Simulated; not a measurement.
# How fast states decay through Li2HN

Aim: the decay constants that govern tunnelling through Li2HN.

Main program and level: unnamed code; PBE DFT, plane waves, PAW files, in the first sound run; inputs show where later runs differ.

### Step 1. Starting point

It takes space group R3m (No. 160, trigonal). Conventional cell: a = 3.603 Å, b = 3.603 Å, c = 9.097 Å, α = 90.00°, β = 90.00°, γ = 120.00°. Li has 1 H at 1.76 Å and 3 N at 2.09 Å nearest. Nearest to Li lie 4 N at 2.07 to 2.29 Å and 3 H at 2.08 Å. Nearest to H lie 1 N at 1.03 Å and 4 Li at 1.76 to 2.08 Å. Nearest to N lie 1 H at 1.03 Å and 7 Li at 2.07 to 2.29 Å. Farther neighbours and most contacts between anions are not listed.

### Step 2. Band edges

The energy window and the wavevectors of the next steps follow from the band edges, so these are searched first, off the mesh as well.

Contents of input.yaml:

```yaml
crystal:
  lattice:
    - [1.8015508543, 1.0401258707, 3.0323412269]
    - [-1.8015508543, 1.0401258707, 3.0323412269]
    - [0.0, -2.0802517414, 3.0323412269]
  atoms:
    - { symbol: Li, position: [0.71779, 0.71779, 0.71779] }
    - { symbol: Li, position: [0.252754, 0.252754, 0.252754] }
    - { symbol: H, position: [0.911483, 0.911483, 0.911483] }
    - { symbol: "N", position: [0.024974, 0.024974, 0.024974] }
kpoints:
  mp_grid: { grid: [8, 8, 8] }
  band_path: { path: [VBM, CBM], npoints: 30 }
scf:
  occupations: { method: fixed }
hamiltonian:
  xc: pbe
output:
  eigenvalues: true
```

The run is started by

```sh
$ dft run input.yaml --threads 2 --pin off --max-ram 4096MiB --backend cpu --events-out ev --progress --plain --runs-dir out
```

Numbers of over 12 decimals in the logs are rounded to 6 here.

What it wrote:

```text
Engine: dft, aarch64-unknown-linux-gnu
Pseudopotentials: kind: paw
Pseudopotential: Li, paw, valence charge 3, recommended cutoff 420 eV (normal), Li.paw
Pseudopotential: H, paw, valence charge 1, recommended cutoff 420 eV (normal), H.paw
Pseudopotential: N, paw, valence charge 5, recommended cutoff 420 eV (normal), N.paw
Functional definition: PBE
  parameter kappa = 0.804
  parameter beta = 0.066725
  exchange = pbe_x(kappa = kappa, mu = beta*pi^2/3)
  correlation = pbe_c(beta = beta)
Crystal: 4 atoms, lattice volume = 34.093 Å³
Basis set: ecut = 420 eV, 665 PW (Γ)
Bands: 10, of which v1, the nominal top of the filled ones, is band 6 counted from 1 (5 counted from 0)
Symmetry: 6 space group operations
Space group: R3m (ITA 160), of the structure as read, at distance tolerance 3.2e-5 Å
k-points: 65 of 512 (time reversal used)
Non-local potential: Li, projectors of the file, l = 0: 3, l = 1: 2, l = 2: 1
Non-local potential: H, projectors of the file, l = 0: 2, l = 1: 1
Non-local potential: N, projectors of the file, l = 0: 2, l = 1: 2, l = 2: 1
PAW form: soft (Blöchl's): semilocal exchange-correlation on the pseudo side does not see the compensation charge
PAW one-centre angular grid: Li, 110 points (default); XC on 64 Gauss nodes
PAW one-centre angular grid: H, 110 points (default); XC on 64 Gauss nodes
PAW one-centre angular grid: N, 110 points (default); XC on 64 Gauss nodes
Initial density: superposition of atomic densities (neutral atoms: chi_scale 0, normalization atom), corrected by the library's trained network
Initial wavefunctions: pseudopotential atomic-orbital guess
Functional: x = pbe(κ = 0.804, μ = 0.219515), c = pbe(β = 0.066725)
SCF iter   1: F=—  HF=-810.896315 eV  |F-HF|=—  |Δ(HF+E_count)|=         —  Δρ=4.05e-3  dr2=3.12e-3  ethr=1.77e-3  ⟨swp⟩=3.7  Hψ=3326  notcnv=0  defer=125
preconditioner: auto → none  [insulator: Δε(μ)=2.526 eV  Ē_g=12.763 eV  n_scr=8 (ndim 8)  ℏωp=18.0 eV  f_vac=0.000  ε∞_Penn≈3.0]
SCF iter   2: F=—  HF=-810.896046 eV  |F-HF|=—  |Δ(HF+E_count)|=   2.68e-4  Δρ=1.80e-3  dr2=5.77e-4  ethr=2.60e-5  ⟨swp⟩=2.1  Hψ=1316  notcnv=0  defer=130
SCF iter   3: F=—  HF=-810.896248 eV  |F-HF|=—  |Δ(HF+E_count)|=   2.02e-4  Δρ=1.18e-3  dr2=4.52e-4  ethr=4.80e-6  ⟨swp⟩=2.0  Hψ=1040  notcnv=0  defer=130
SCF iter   4: F=—  HF=-810.896154 eV  |F-HF|=—  |Δ(HF+E_count)|=   9.40e-5  Δρ=1.80e-4  dr2=4.01e-6  ethr=3.76e-6  ⟨swp⟩=2.1  Hψ=975  notcnv=0  defer=86
SCF iter   5: F=—  HF=-810.896157 eV  |F-HF|=—  |Δ(HF+E_count)|=   3.37e-6  Δρ=1.87e-5  dr2=7.74e-8  ethr=3.34e-8  ⟨swp⟩=2.1  Hψ=895  notcnv=0
SCF iter   6: F=-810.896157 eV  HF=-810.896157 eV  |F-HF|=3.13e-9  |Δ(HF+E_count)|=   6.64e-8  Δρ=3.41e-6  dr2=2.48e-9  ethr=6.45e-10  ⟨swp⟩=2.1  Hψ=2629  notcnv=0
SCF 1 converged in 6 iterations: F = -810.896157 eV  dr2 = 2.48e-9
  greatest PAW one-centre occupation: 1.000 electrons in one spin orbital (limit 2), on the Li atom at site 0 (counted from 0), in its partial waves of l = 0
NSCF: frozen V_eff on 32 k-points
NSCF: frozen V_eff on 32 k-points
[...]
SCF converged after 6 iterations
Free energy (F): -810.896157 eV
Harris-Foulkes:  -810.896157 eV  (|F-HF|=3.13e-9)
Internal energy: -810.896157 eV  (E = F + TS)
E sigma→0 (E₀):  -810.896157 eV
Fermi energy:    2.809636 eV
--- Per-component energies (eV) ---
  E_band       = -186.219862
  E_kinetic    = 189.906945
  E_local      = -494.848405  (includes V_loc(G=0)·N_el)
  E_nonlocal   = -19.126919
  E_hartree    = 150.071591
  E_xc         = -91.897875
  E_vxc        = -117.378373  (∫ρ·V_xc dr)
  E_paw        = -169.697089  (= ΣΔE_a)
  E_vpaw       = -44.915227  (= ΣTr[D̂ρ^β])
  E_aug_tail   = -0.001314  (compensation charges beyond the density's cutoff)
  E_ewald      = -375.303091
  E_smearing   = -0.000000  (= −TS)
  E_closure    = -0.000000  (closes the sum)
  Σ components = -810.896157   (vs F -810.896157, Δ=0.00e0)
--- Band table (eV; the first three rows and the last of 65) ---
  k-point 0: bands = ["-42.0029", "-41.4548", "-11.3667", "-0.5858", "2.8096", "2.8096", "5.3146", "9.6216", "11.3089", "11.3089"]
  k-point 1: bands = ["-42.0012", "-41.4556", "-11.3280", "-0.6925", "2.2812", "2.7220", "5.7610", "9.6700", "11.5180", "11.5216"]
  k-point 2: bands = ["-41.9969", "-41.4574", "-11.2305", "-0.9757", "1.4022", "2.5281", "6.5559", "9.8225", "11.5244", "11.7435"]
  k-point 64: bands = ["-41.9940", "-41.4583", "-10.9355", "-3.1100", "2.3906", "2.3906", "8.5538", "10.0717", "11.3721", "11.3721"]
```

It took 5.8 s on 2 threads of Arm Neoverse N1, shared host; peak memory 0.29 GiB; 9.2 s of CPU time.

This step gave:

| Item | Value |
| --- | --- |
| free energy | -810.8962 eV |
| Fermi energy | 2.810 eV |
| gap on the k-mesh | 2.505 eV |
| gap on path | 2.505 eV, by band count; negative where bands overlap |
| direct gap on path | 2.505 eV |
| edge places on path | 0, 0 1/A along the path |

Levels at VBM (eV): -3.40, 0.00, 0.00, 2.50, 6.81.

The searched edges give 2.50 eV, as on the mesh.

### Step 3. Decaying states in the gap, plane (101), k-mesh 9×9×9

This step: PBE DFT, plane waves, PAW files; complex bands by layer matching along the plane's normal.

The same crystal is laid in a cell whose first two vectors span the (101) plane (indices of the standard conventional cell, whose axes can be ordered otherwise than in the bulk input). At fixed energy and wavevector in the plane the solver finds all kz, real and complex. A few wavevectors are listed, (0, 0) and (0.5, 0) in units of the plane's reciprocal vectors; the slowest state needn't be among them.

Contents of input.yaml:

```yaml
crystal:
  lattice:
    - [3.6773007252, 0.0, 0.0]
    - [1.7651999242, 3.1410843908, 0.0]
    - [0.0, 2.0665382249, 2.9515693601]
  atoms:
    - { symbol: Li, position: [0.84663, 0.43558, 0.28221] }
    - { symbol: Li, position: [0.241738, 0.505508, 0.747246] }
    - { symbol: H, position: [0.265551, 0.822966, 0.088517] }
    - { symbol: "N", position: [0.925078, 0.049948, 0.975026] }
kpoints:
  mp_grid: { grid: [9, 9, 9] }
scf:
  occupations: { method: fixed }
hamiltonian:
  xc: pbe
output:
  eigenvalues: true
  transmission:
    leads: [[0, 0]]
    kpoints: [[0.0, 0.0], [0.5, 0.0]]
    e_range: [-1.0, 3.5]
    de: 0.08
```

What it wrote:

```text
[...]
Crystal: 4 atoms, lattice volume = 34.093 Å³
Basis set: ecut = 420 eV, 665 PW (Γ)
Bands: 10, of which v1, the nominal top of the filled ones, is band 6 counted from 1 (5 counted from 0)
Symmetry: 6 space group operations
[...]
k-points: 85 of 729 (time reversal used)
[...]
SCF iter   1: F=—  HF=-810.896395 eV  |F-HF|=—  |Δ(HF+E_count)|=         —  Δρ=4.05e-3  dr2=3.12e-3  ethr=1.77e-3  ⟨swp⟩=3.7  Hψ=4353  notcnv=0  defer=165
[...]
SCF iter   6: F=-810.896238 eV  HF=-810.896238 eV  |F-HF|=2.53e-9  |Δ(HF+E_count)|=   6.18e-8  Δρ=3.04e-6  dr2=2.05e-9  ethr=6.00e-10  ⟨swp⟩=2.1  Hψ=3398  notcnv=0
SCF 1 converged in 6 iterations: F = -810.896238 eV  dr2 = 2.05e-9
[...]
transmission: 4 of 8 steps passed
transmission: 8 of 8 steps passed
SCF converged after 6 iterations
Free energy (F): -810.896238 eV
[...]
Internal energy: -810.896238 eV  (E = F + TS)
E sigma→0 (E₀):  -810.896238 eV
Fermi energy:    2.809630 eV
[...]
--- Band table (eV; the first three rows and the last of 85) ---
[...]
--- Transmission ---
  basis      : 105 plane waves across, 4 finite elements along
  points     : 2, as listed
  energies   : 57 from -1.000000 to 3.480000 eV about the Fermi level, 0.080000 eV apart; the leads are filled to 1.252470 eV, and channels, transmission and decay are at 1.240000 eV
  crystal 0  : N1H1Li2, at the sites [0, 0], period 2.9516 Å: whole cells are its period
    offset         : up to 0.0000 Å between an atom of the period and one for which it stands
    channels       : 0.000000e0 a spin
    conductance    : none, the energies end too early or step too widely for 300 K: set another output.transmission.e_range or a lower de, or, where they end at an eighth of basis.ecutwfc, a higher one
    slowest decay  : 0.2636 /Å at (0.0000, 0.0000)
```

Run time: 10 s. Hardware: 2 threads; peak memory 0.36 GiB.

Numbers from this step:

- level to which the leads are filled: 1.252 eV from the Fermi level
- decay constant at the filling level, zone centre: 0.2636 Å⁻¹
- decay constant at the filling level, slowest listed point: 0.2636 Å⁻¹

K parallel (0, 0); values up to 1.5 1/Å, a degenerate pair printed once or twice; energies at which all values exceed this have no row. The Im kz of the slowest decaying states by energy, zero at the highest filled level on the SCF mesh:

```csv
energy (eV),decay 1 (Å⁻¹),decay 2 (Å⁻¹),decay 3 (Å⁻¹),decay 4 (Å⁻¹)
-1.0000,0.647,0.902,1.25,1.35
-0.7600,0.470,0.919,1.22,1.33
-0.5200,0.935,1.18,1.32,1.36
-0.2800,0.951,1.15,1.30,1.35
-0.0400,0.969,1.10,1.28,1.34
0.2800,0.164,0.414,1.02,1.26
0.5200,0.211,0.524,1.00,1.24
0.7600,0.239,0.594,0.987,1.22
1.0000,0.256,0.643,0.970,1.20
1.2400,0.264,0.680,0.952,1.18
1.4800,0.262,0.707,0.934,1.16
1.7200,0.249,0.727,0.915,1.14
1.9600,0.225,0.743,0.895,1.12
2.2800,0.159,0.757,0.868,1.09
2.5200,0.763,0.848,1.07,1.17
2.7600,0.767,0.827,1.04,1.15
3.0000,0.768,0.807,1.02,1.13
3.2400,0.768,0.786,0.993,1.11
```

K parallel (0, 0). The Re kz of states that move upwards by energy, zero at the highest filled level on the SCF mesh:

| energy (eV) | channel 1 (Å⁻¹) | channel 2 (Å⁻¹) |
| --- | --- | --- |
| -1.00 | -0.405 | - |
| -0.84 | -0.358 | - |
| -0.76 | -0.335 | - |
| -0.60 | -0.288 | - |
| -0.52 | -1.00 | -0.263 |
| -0.36 | -0.637 | -0.212 |
| -0.28 | -0.529 | -0.183 |
| -0.12 | -0.315 | -0.116 |
| -0.04 | -0.173 | -0.0648 |
| 0.12 | - | - |
| 0.20 | - | - |
| 0.36 | - | - |
| 0.44 | - | - |
| 0.60 | - | - |
| 0.68 | - | - |
| 0.84 | - | - |
| 0.92 | - | - |
| 1.08 | - | - |
| 1.16 | - | - |
| 1.32 | - | - |
| 1.40 | - | - |
| 1.56 | - | - |
| 1.64 | - | - |
| 1.80 | - | - |
| 1.88 | - | - |
| 2.04 | - | - |
| 2.12 | - | - |
| 2.28 | - | - |
| 2.36 | - | - |
| 2.52 | 0.0446 | - |
| 2.60 | 0.113 | - |
| 2.76 | 0.192 | - |
| 2.84 | 0.225 | - |
| 3.00 | 0.284 | - |
| 3.08 | 0.312 | - |
| 3.24 | 0.366 | - |
| 3.32 | 0.392 | - |
| 3.48 | 0.445 | - |

K parallel (0.5, 0); values up to 1.5 1/Å, a degenerate pair printed once or twice; energies at which all values exceed this have no row. The Im kz of the slowest decaying states by energy, zero at the highest filled level on the SCF mesh:

```
energy (eV)  decay 1 (Å⁻¹)  decay 2 (Å⁻¹)  decay 3 (Å⁻¹)  decay 4 (Å⁻¹)
      -1.00          0.536           1.50              -              -
      -0.84          0.536           1.49              -              -
      -0.68          0.534           1.48              -              -
      -0.44          0.529           1.47              -              -
      -0.28          0.199          0.224          0.525           1.47
      -0.12          0.282          0.316          0.519           1.46
      -0.04          0.313          0.350          0.516           1.46
       0.04          0.339          0.379          0.513           1.46
       0.28          0.402          0.447          0.501           1.45
       0.44          0.434          0.482          0.492           1.45
       0.60          0.461          0.482          0.510           1.45
       0.76          0.471          0.484          0.534           1.45
       1.00          0.452          0.512          0.564           1.45
       1.16          0.438          0.528          0.581           1.47
       1.32          0.422          0.542          0.595           1.46
       1.48          0.405          0.553          0.607           1.45
       1.72          0.376          0.568          0.622           1.43
       1.88          0.354          0.576          0.630           1.42
       2.04          0.329          0.582          0.637           1.41
       2.20          0.301          0.588          0.643           1.40
       2.44          0.249          0.594          0.650           1.38
       2.60          0.204          0.596          0.653           1.37
       2.76          0.142          0.598          0.655           1.36
       2.92          0.599          0.657           1.35           1.42
       3.16          0.598          0.658           1.33           1.39
       3.32          0.596          0.658           1.32           1.38
       3.48          0.593          0.657           1.31           1.36
```

At the listed wavevectors the last open channel is at -0.04 eV and the next at +2.52 eV on the grid. At +1.24 eV, the grid energy nearest the filling level (the middle of the gap on the SCF mesh), the slowest state at the listed wavevectors decays with κ = 0.264 Å⁻¹, its amplitude falling by e over 3.8 Å. Through 1 nm of this crystal that state's transmission falls by exp(−2 × 0.264 Å⁻¹ × 10 Å) = 0.0051.

### Step 4. Decay over the two-dimensional zone

The listed points could miss the slowest state, so one energy near mid-gap is solved on a mesh of 20×24.

Edit input.yaml of step 3 so:

```diff
@@ -18,6 +18,2 @@
   eigenvalues: true
-  transmission:
-    leads: [[0, 0]]
-    kpoints: [[0.0, 0.0], [0.5, 0.0]]
-    e_range: [-1.0, 3.5]
-    de: 0.08
+  transmission: { leads: [[0, 0]], kmesh: [20, 24], e_range: [1.25, 1.26], de: 0.05 }
```

What it wrote:

```text
[...]
Crystal: 4 atoms, lattice volume = 34.093 Å³
Basis set: ecut = 420 eV, 665 PW (Γ)
Bands: 10, of which v1, the nominal top of the filled ones, is band 6 counted from 1 (5 counted from 0)
Symmetry: 6 space group operations
[...]
k-points: 85 of 729 (time reversal used)
[...]
SCF iter   1: F=—  HF=-810.896395 eV  |F-HF|=—  |Δ(HF+E_count)|=         —  Δρ=4.05e-3  dr2=3.12e-3  ethr=1.77e-3  ⟨swp⟩=3.7  Hψ=4353  notcnv=0  defer=165
[...]
SCF iter   6: F=-810.896238 eV  HF=-810.896238 eV  |F-HF|=2.53e-9  |Δ(HF+E_count)|=   6.18e-8  Δρ=3.04e-6  dr2=2.05e-9  ethr=6.00e-10  ⟨swp⟩=2.1  Hψ=3398  notcnv=0
SCF 1 converged in 6 iterations: F = -810.896238 eV  dr2 = 2.05e-9
[...]
transmission: 112 of 968 steps passed
transmission: 208 of 968 steps passed
[...]
transmission: 968 of 968 steps passed
SCF converged after 6 iterations
Free energy (F): -810.896238 eV
[...]
Internal energy: -810.896238 eV  (E = F + TS)
E sigma→0 (E₀):  -810.896238 eV
Fermi energy:    2.809630 eV
[...]
--- Band table (eV; the first three rows and the last of 85) ---
[...]
--- Transmission ---
  basis      : 105 plane waves across, 4 finite elements along
  points     : 242, standing for a mesh of 20 x 24
  energies   : 1 from 1.250000 to 1.250000 eV about the Fermi level; the leads are filled to 1.252470 eV, and channels, transmission and decay are at 1.250000 eV
  crystal 0  : N1H1Li2, at the sites [0, 0], period 2.9516 Å: whole cells are its period
[...]
channels       : 0.000000e0 a spin
    conductance    : none, crystal 0 has no channel at the energies, or these end too early or step too widely for 300 K: set another output.transmission.e_range or a lower de, or, where they end at an eighth of basis.ecutwfc, a higher one
    slowest decay  : 0.2637 /Å at (0.0000, 0.0000)
```

Run time: 56 s. Hardware: 2 threads; peak memory 0.31 GiB; 96 s of CPU time.

Numbers from this step:

- least decay constant on the mesh: 0.2637 Å⁻¹

Slowest decay constant (1/Å; 0 where a channel is open) over k1 and k2. At 1.2500 eV from the Fermi level.

Values, 12 rows by 16 columns, each cell a mean:
```
0.425 0.454 0.495 0.538 0.530 0.487 0.447 0.423 0.428 0.464 0.517 0.576 0.563 0.505 0.455 0.424
0.470 0.497 0.528 0.541 0.510 0.481 0.461 0.459 0.486 0.521 0.572 0.588 0.546 0.502 0.471 0.456
0.519 0.533 0.544 0.539 0.520 0.511 0.506 0.489 0.469 0.485 0.509 0.492 0.471 0.489 0.509 0.508
0.527 0.509 0.511 0.536 0.542 0.522 0.476 0.430 0.403 0.402 0.403 0.408 0.439 0.488 0.531 0.546
0.468 0.463 0.485 0.524 0.502 0.453 0.396 0.349 0.320 0.317 0.333 0.368 0.430 0.485 0.522 0.506
0.434 0.450 0.490 0.493 0.444 0.385 0.329 0.288 0.270 0.284 0.320 0.374 0.443 0.488 0.493 0.456
0.451 0.487 0.508 0.477 0.414 0.356 0.313 0.289 0.291 0.320 0.367 0.426 0.486 0.507 0.477 0.447
0.507 0.535 0.521 0.478 0.416 0.378 0.360 0.355 0.367 0.397 0.447 0.499 0.535 0.524 0.491 0.483
0.535 0.533 0.522 0.480 0.445 0.447 0.456 0.445 0.443 0.472 0.511 0.531 0.536 0.538 0.530 0.531
0.490 0.482 0.492 0.493 0.514 0.551 0.544 0.505 0.490 0.485 0.483 0.494 0.520 0.541 0.537 0.513
0.439 0.438 0.464 0.514 0.581 0.594 0.547 0.490 0.445 0.437 0.453 0.485 0.528 0.539 0.505 0.469
0.412 0.428 0.468 0.520 0.568 0.530 0.477 0.433 0.412 0.427 0.464 0.512 0.556 0.520 0.471 0.431
```
Columns: k1 (b1) from -0.5 to 0.45; rows upwards: k2 (b2) from -0.5 to 0.458.

The least value on the mesh is 0.264 Å⁻¹ at +1.25 eV. At that energy the listed points give about 0.264 Å⁻¹ by interpolation, so the mesh holds no clearly slower state.

(Part 1 of 2 ends here.)

[Logs are printed without paths, hosts, clocks, repeated set-up lines and the standing remarks that a program may print on its own settings, such as how far it seeks lower states.]

[Hosts, paths, dates, database ids (printed as entryN), source tags and the programs' standing remarks are cut or masked in the printed files.]
